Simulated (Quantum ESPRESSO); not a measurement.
# Monolayer T-SnSe2, strain +2 %: surface electronic structure, part 2 of 4

Wanted: the bands by layer, the work function or ionisation potential, and valence spectra of monolayer T-SnSe2, strain +2 %. Spin–orbit coupling is left out of the bands unless a step names it.

Quantum ESPRESSO 7.5; DFT, PBEsol, plane waves, ultrasoft GBRV pseudopotentials, scalar-relativistic.

So far: The starting structure; Projected DOS and spectra.

### 3. Relaxation

System of this step: SnSe2. The cell holds 3 atoms: 2 Se and 1 Sn. Cell: a = 3.887 Å, b = 3.887 Å, c = 18.056 Å, α = 90.0°, β = 90.0°, γ = 120.0°. It derives from SnSe2. How the cell was made: sheets cut from a layered crystal; 1 sheet; biaxial strain (%): 2. Regions: L1, 1 atom (1 Se); L2, 1 atom (1 Sn); L3, 1 atom (1 Se). Vacuum lies along c.

The cut or typed positions aren't at rest, and spectra shift with geometry, so the relaxation comes first. A dispersion term is on.

Contents of relax.in:

```
&control
  calculation = 'relax'
  prefix = 'pes'
  outdir = './tmp'
  pseudo_dir = './pp'
  tprnfor = .true.
  nstep = 45
  forc_conv_thr = 0.00117
/
&system
  ibrav = 0
  nat = 3
  ntyp = 2
  ecutwfc = 40.0
  ecutrho = 200.0
  occupations = 'smearing'
  nbnd = 21
  smearing = 'fd'
  degauss = 0.00147
  vdw_corr = 'dft-d3'
  dftd3_version = 4
/
&electrons
  conv_thr = 1.8e-08
  mixing_beta = 0.3
  electron_maxstep = 120
  mixing_mode = 'local-TF'
/
&ions
/
ATOMIC_SPECIES
Se 78.9710 se_pbesol_v1.uspp.F.UPF
Sn 118.7100 sn_pbesol_v1.4.uspp.F.UPF
CELL_PARAMETERS angstrom
 3.887220000 0.000000000 0.000000000
 -1.943610000 3.366431270 0.000000000
 0.000000000 0.000000000 18.055728000
ATOMIC_POSITIONS crystal
Se 0.333333333 0.666666667 0.584619352
Sn 0.000000000 0.000000000 0.500000000
Se 0.666666667 0.333333333 0.415380648
K_POINTS automatic
6 6 1 0 0 0
```

Run with:

```sh
$ OMP_NUM_THREADS=1 mpirun -n 4 pw.x -nk 4 -in relax.in > relax.out
```

The program printed:

```text
[banner, memory and clock lines left out]
Program PWSCF v.7.5 starts

          URL

     Message from routine setup:
     using ibrav=0 with symmetry is DISCOURAGED, use correct ibrav instead

     G-vector sticks info

     bravais-lattice index     =            0
     lattice parameter (alat)  =       7.3458  a.u.
     unit-cell volume          =    1594.4851 (a.u.)^3
     number of atoms/cell      =            3
     number of atomic types    =            2
     number of electrons       =        26.00
     number of Kohn-Sham states=           21
     kinetic-energy cutoff     =      40.0000  Ry
     charge density cutoff     =     200.0000  Ry
     scf convergence threshold =      1.8E-08
     mixing beta               =       0.3000
     number of iterations used =            8  local-TF  mixing
     energy convergence thresh.=      1.0E-04
     force convergence thresh. =      1.2E-03
     Exchange-correlation= SLA  PW   PSX  PSC
                           (   1   4  10   8   0   0   0)
     nstep                     =           45

     celldm(1)=   7.345781  celldm(2)=   0.000000  celldm(3)=   0.000000
     celldm(4)=   0.000000  celldm(5)=   0.000000  celldm(6)=   0.000000

     crystal axes: (cart. coord. in units of alat)
               a(1) = (   1.000000   0.000000   0.000000 )
               a(2) = (  -0.500000   0.866025   0.000000 )
               a(3) = (   0.000000   0.000000   4.644895 )

     reciprocal axes: (cart. coord. in units 2 pi/alat)
               b(1) = (  1.000000  0.577350 -0.000000 )
               b(2) = (  0.000000  1.154701  0.000000 )
               b(3) = (  0.000000 -0.000000  0.215290 )

     PseudoPot. # 1 for Se read from file:
     ./pp/se_pbesol_v1.uspp.F.UPF
     Pseudo is Ultrasoft + core correction, Zval =  6.0
     Generated by new atomic code, or converted to UPF format
     Using radial grid of  877 points,  6 beta functions with:
                l(1) =   0
                l(2) =   0
                l(3) =   1
                l(4) =   1
                l(5) =   2
                l(6) =   2
     Q(r) pseudized with  8 coefficients,  rinner =    1.300   1.300   1.300
                                                       1.300   1.300

     PseudoPot. # 2 for Sn read from file:
     ./pp/sn_pbesol_v1.4.uspp.F.UPF
     Pseudo is Ultrasoft + core correction, Zval = 14.0
     Generated by new atomic code, or converted to UPF format
     Using radial grid of  891 points,  6 beta functions with:
                l(1) =   0
                l(2) =   0
                l(3) =   1
                l(4) =   1
                l(5) =   2
                l(6) =   2
     Q(r) pseudized with  8 coefficients,  rinner =    1.350   1.350   1.350
                                                       1.350   1.350

     atomic species   valence    mass     pseudopotential
     Se                6.00    78.97100     Se( 1.00)
     Sn               14.00   118.71000     Sn( 1.00)

     12 Sym. Ops., with inversion, found

   Cartesian axes

     site n.     atom                  positions (alat units)
         1        Se     tau(   1) = (  -0.0000000   0.5773503   2.7154954  )
         2        Sn     tau(   2) = (   0.0000000   0.0000000   2.3224474  )
         3        Se     tau(   3) = (   0.5000000   0.2886751   1.9293994  )

     DFT-D3 Dispersion Correction (3-body terms):
       Reference C6 values for interpolation:

         atom   Coordination number   C6
         Se         0.000           427.35
         Se         0.990           427.57
         Se         1.981           421.05
         Sn         0.000          1255.14
         Sn         0.951          1084.09
         Sn         1.950          1010.83
         Sn         2.926           818.29
         Sn         3.912           672.20

       Values used:

         atom   Coordination number  R0_AB[au]  C6      C8
         Se         2.997            3.332    421.05  29958.36
         Sn         6.215            3.957    672.20  84369.06
         Se         2.997            3.332    421.05  29958.36

         Molecular C6 ( Ry / a.u.^6 ) =      4481.92

     number of k points=     7  Fermi-Dirac smearing, width (Ry)=  0.0015
                       cart. coord. in units 2pi/alat
        k(    1) = (   0.0000000   0.0000000   0.0000000), wk =   0.0555556
        k(    2) = (   0.0000000   0.1924501   0.0000000), wk =   0.3333333
        k(    3) = (   0.0000000   0.3849002   0.0000000), wk =   0.3333333
        k(    4) = (   0.0000000  -0.5773503   0.0000000), wk =   0.1666667
        k(    5) = (   0.1666667   0.2886751   0.0000000), wk =   0.3333333
        k(    6) = (   0.1666667   0.4811252   0.0000000), wk =   0.6666667
        k(    7) = (   0.3333333   0.5773503   0.0000000), wk =   0.1111111

     Dense  grid:    76353 G-vectors     FFT dimensions: (  36,  36, 160)

     Smooth grid:    54443 G-vectors     FFT dimensions: (  30,  30, 144)

     Initial potential from superposition of free atoms

     starting charge      24.9998, renormalised to      26.0000

     negative rho (up, down):  2.316E-04 0.000E+00
     Starting wfcs are   17 randomized atomic wfcs +    4 random wfcs

     per-process dynamical memory:    61.9 Mb

     Self-consistent Calculation

     iteration #  1     ecut=    40.00 Ry     beta= 0.30
     Davidson diagonalization with overlap
     ethr =  1.00E-02,  avg # of iterations =  9.6

     negative rho (up, down):  2.033E-04 0.000E+00

     total energy              =    -245.75206729 Ry
     estimated scf accuracy    <       0.48800500 Ry

     iteration #  2     ecut=    40.00 Ry     beta= 0.30
     Davidson diagonalization with overlap
     ethr =  1.88E-03,  avg # of iterations =  1.4

     negative rho (up, down):  5.121E-04 0.000E+00

     total energy              =    -245.55602723 Ry
     estimated scf accuracy    <       0.31619870 Ry

     iteration #  3     ecut=    40.00 Ry     beta= 0.30
     Davidson diagonalization with overlap
     ethr =  1.22E-03,  avg # of iterations =  2.4

     negative rho (up, down):  5.790E-04 0.000E+00

     total energy              =    -245.62870990 Ry
     estimated scf accuracy    <       0.00839668 Ry

     iteration #  4     ecut=    40.00 Ry     beta= 0.30
     Davidson diagonalization with overlap
     ethr =  3.23E-05,  avg # of iterations =  9.1

     negative rho (up, down):  1.508E-03 0.000E+00

     total energy              =    -245.62746543 Ry
     estimated scf accuracy    <       0.00410051 Ry

     iteration #  5     ecut=    40.00 Ry     beta= 0.30
     Davidson diagonalization with overlap
[...]
k = 0.1667 0.4811 0.0000 (  6792 PWs)   bands (ev):

[...]
k = 0.3333 0.5774 0.0000 (  6768 PWs)   bands (ev):

[...]
4.5766   5.8384   6.4852   6.4852   6.6810

     the Fermi energy is    -1.6702 ev

!    total energy              =    -245.62787499 Ry
[...]
smearing contrib. (-TS)   =      -0.00000000 Ry
     internal energy E=F+TS    =    -245.62787499 Ry

     The total energy is F=E-TS. E is the sum of the following terms:
     one-electron contribution =    -679.66393929 Ry
     hartree contribution      =     346.76008379 Ry
     xc contribution           =    -101.37248385 Ry
     ewald contribution        =     188.69190166 Ry
     DFT-D3 Dispersion         =      -0.04343730 Ry

     convergence has been achieved in   9 iterations

[...]
Forces acting on atoms (cartesian axes, Ry/au):

     atom    1 type  1   force =    -0.00000000   -0.00000000    0.00256439
     atom    2 type  2   force =    -0.00000000    0.00000000    0.00000000
     atom    3 type  1   force =     0.00000000    0.00000000   -0.00256439

     Total force =     0.003627     Total SCF correction =     0.000006
     Energy error            =      1.2E-04 Ry
     Gradient error          =      2.6E-03 Ry/Bohr

     number of scf cycles    =   4
     number of bfgs steps    =   3

     energy             old  =    -245.6277578596 Ry
     energy             new  =    -245.6278749898 Ry

     CASE: energy            _new < energy            _old

     new trust radius        =       0.0135485220 bohr
     new conv_thr            =       0.0000000002 Ry

ATOMIC_POSITIONS (crystal)
Se               0.3333333330        0.6666666670        0.5860008044
Sn              -0.0000000000        0.0000000000        0.5000000000
Se               0.6666666670        0.3333333330        0.4139991956

     XML data file
     NEW-OLD atomic charge density approx. for the potential

[...]
per-process dynamical memory:    66.4 Mb

     Self-consistent Calculation

     iteration #  1     ecut=    40.00 Ry     beta= 0.30
[...]
Threshold (ethr) on eigenvalues was too large:
     Diagonalizing with lowered threshold

     Davidson diagonalization with overlap
     ethr =  2.10E-08,  avg # of iterations =  7.3

[...]
total energy              =    -245.62791097 Ry
     estimated scf accuracy    <       0.00000593 Ry

     iteration #  2     ecut=    40.00 Ry     beta= 0.30
     Davidson diagonalization with overlap
     ethr =  2.28E-08,  avg # of iterations =  1.0

     negative rho (up, down):  3.226E-04 0.000E+00

     total energy              =    -245.62790944 Ry
     estimated scf accuracy    <       0.00000361 Ry

     iteration #  3     ecut=    40.00 Ry     beta= 0.30
     Davidson diagonalization with overlap
     ethr =  1.39E-08,  avg # of iterations =  2.0

     negative rho (up, down):  3.190E-04 0.000E+00

     total energy              =    -245.62790986 Ry
     estimated scf accuracy    <       0.00000010 Ry

     iteration #  4     ecut=    40.00 Ry     beta= 0.30
     Davidson diagonalization with overlap
     ethr =  3.71E-10,  avg # of iterations =  5.6

     negative rho (up, down):  3.189E-04 0.000E+00

     total energy              =    -245.62790997 Ry
     estimated scf accuracy    <       0.00000002 Ry

     iteration #  5     ecut=    40.00 Ry     beta= 0.30
     Davidson diagonalization with overlap
     ethr =  8.42E-11,  avg # of iterations =  1.9

     negative rho (up, down):  3.245E-04 0.000E+00

     total energy              =    -245.62790997 Ry
     estimated scf accuracy    <       0.00000002 Ry

     iteration #  6     ecut=    40.00 Ry     beta= 0.30
     Davidson diagonalization with overlap
     ethr =  5.98E-11,  avg # of iterations =  1.9

     negative rho (up, down):  3.283E-04 0.000E+00

     total energy              =    -245.62790997 Ry
     estimated scf accuracy    <          3.5E-09 Ry

     iteration #  7     ecut=    40.00 Ry     beta= 0.30
     Davidson diagonalization with overlap
     ethr =  1.36E-11,  avg # of iterations =  4.0

     negative rho (up, down):  3.320E-04 0.000E+00

     total energy              =    -245.62790995 Ry
     estimated scf accuracy    <          1.3E-09 Ry

     iteration #  8     ecut=    40.00 Ry     beta= 0.30
     Davidson diagonalization with overlap
     ethr =  5.19E-12,  avg # of iterations =  2.0

     negative rho (up, down):  3.350E-04 0.000E+00

     End of self-consistent calculation

          k = 0.0000 0.0000 0.0000 (  6843 PWs)   bands (ev):

[...]
2.4205   3.6073   3.8495   4.6472   5.9613

          k = 0.0000 0.1925 0.0000 (  6827 PWs)   bands (ev):

[...]
2.9892   3.9946   4.1418   5.1248   5.2835

          k = 0.0000 0.3849 0.0000 (  6831 PWs)   bands (ev):

[...]
3.6641   4.3823   4.9597   5.4613   6.0693

          k = 0.0000-0.5774 0.0000 (  6772 PWs)   bands (ev):

   -23.1128 -23.0498 -23.0425 -23.0061 -23.0033 -13.9994 -13.5970  -9.0344
    -6.3228  -4.3452  -4.1835  -2.6126  -2.3654  -1.2557   1.9917   3.6144
     3.6962   3.7781   6.5932   6.6329   6.8441

          k = 0.1667 0.2887 0.0000 (  6847 PWs)   bands (ev):

   -23.0886 -23.0571 -23.0321 -23.0257 -23.0119 -14.7443 -13.6869  -8.1262
    -5.1443  -4.7855  -3.4398  -2.9158  -2.4138   0.0900   2.5489   3.0871
     3.5307   4.4688   4.8321   5.3258   5.6562

          k = 0.1667 0.4811 0.0000 (  6792 PWs)   bands (ev):

   -23.1006 -23.0595 -23.0351 -23.0144 -23.0052 -14.0614 -13.5343  -8.9300
    -6.0036  -5.0671  -4.3540  -2.9523  -2.4503  -0.3458   2.9840   3.3018
     3.8751   4.4604   5.9190   6.4216   6.7405

          k = 0.3333 0.5774 0.0000 (  6768 PWs)   bands (ev):

   -23.0817 -23.0817 -23.0210 -23.0210 -23.0098 -13.6336 -13.6336  -9.1868
    -5.6282  -5.6282  -5.2102  -2.7437  -2.7437  -0.1098   3.4038   3.4038
     4.5567   5.8623   6.5007   6.5007   6.6863

     the Fermi energy is    -1.6716 ev

!    total energy              =    -245.62790995 Ry
     estimated scf accuracy    <          1.7E-10 Ry
     smearing contrib. (-TS)   =      -0.00000000 Ry
     internal energy E=F+TS    =    -245.62790995 Ry

     The total energy is F=E-TS. E is the sum of the following terms:
     one-electron contribution =    -678.50279808 Ry
     hartree contribution      =     346.18430346 Ry
     xc contribution           =    -101.36505263 Ry
     ewald contribution        =     188.09902783 Ry
     DFT-D3 Dispersion         =      -0.04339053 Ry

     convergence has been achieved in   8 iterations

     negative rho (up, down):  3.350E-04 0.000E+00

     Forces acting on atoms (cartesian axes, Ry/au):

     atom    1 type  1   force =     0.00000000   -0.00000000    0.00001758
     atom    2 type  2   force =     0.00000000    0.00000000    0.00000000
     atom    3 type  1   force =    -0.00000000   -0.00000000   -0.00001758

     Total force =     0.000025     Total SCF correction =     0.000010
     SCF correction compared to forces is large: reduce conv_thr to get better values
     Energy error            =      3.5E-05 Ry
     Gradient error          =      1.8E-05 Ry/Bohr

     bfgs converged in   5 scf cycles and   4 bfgs steps
     (criteria: energy <  1.0E-04 Ry, force <  1.2E-03 Ry/Bohr)

     End of BFGS Geometry Optimization

     Final energy             =    -245.6279099519 Ry

     File ./tmp/pes.bfgs deleted, as requested
Begin final coordinates

ATOMIC_POSITIONS (crystal)
Se               0.3333333330        0.6666666670        0.5860008044
Sn              -0.0000000000        0.0000000000        0.5000000000
Se               0.6666666670        0.3333333330        0.4139991956
End final coordinates

     XML data file, charge density, pseudopotentials, collected wavefunctions

                                        0.00s GPU  (     431 calls)
```

Wall time 43 s (4 MPI ranks of Arm Neoverse V2, shared host); 2.9 min of CPU time.

The steps of the relaxation:

| step | energy less that of the first step (eV) | largest force (eV/Å) |
| --- | --- | --- |
| 1 | 0.0000 | 0.2303 |
| 2 | -0.0020 | 0.1860 |
| 3 | -0.0037 | 0.1379 |
| 4 | -0.0053 | 0.0659 |
| 5 | -0.0057 | 0.0005 |

The atoms that moved most (Å):

| atom | dx | dy | dz | length |
| --- | --- | --- | --- | --- |
| Se3 | 0.000 | 0.000 | -0.025 | 0.025 |
| Se1 | 0.000 | 0.000 | 0.025 | 0.025 |

The relaxed structure:

```xyz
3
Lattice="3.8872 0.0000 0.0000 -1.9436 3.3664 0.0000 0.0000 0.0000 18.0557" Properties=species:S:1:pos:R:3
Se    0.0000    2.2443   10.5807
Sn    0.0000    0.0000    9.0279
Se    1.9436    1.1221    7.4751
```

This step gave:

```yaml
free_energy: -3341.9380 eV
fermi_energy: -1.672 eV
gap_on_the_k_mesh: 0.8358 eV
```

The relaxation ends 1.9 meV an atom lower, with a largest force of 4.5e-4 eV/Å.

(Part 2 of 4 ends here.)

[Logs are printed without paths, hosts, clocks, repeated set-up lines and the standing remarks that a program may print on its own settings, such as how far it seeks lower states.]

[Hosts, paths, dates, database ids (printed as entryN), source tags and the programs' standing remarks are cut or masked in the printed files.]

[Maps of the electrostatic potential energy from the unnamed code leave out the sawtooth potential of an applied field or a dipole correction, so their vacuum need not be flat; work functions include it.]
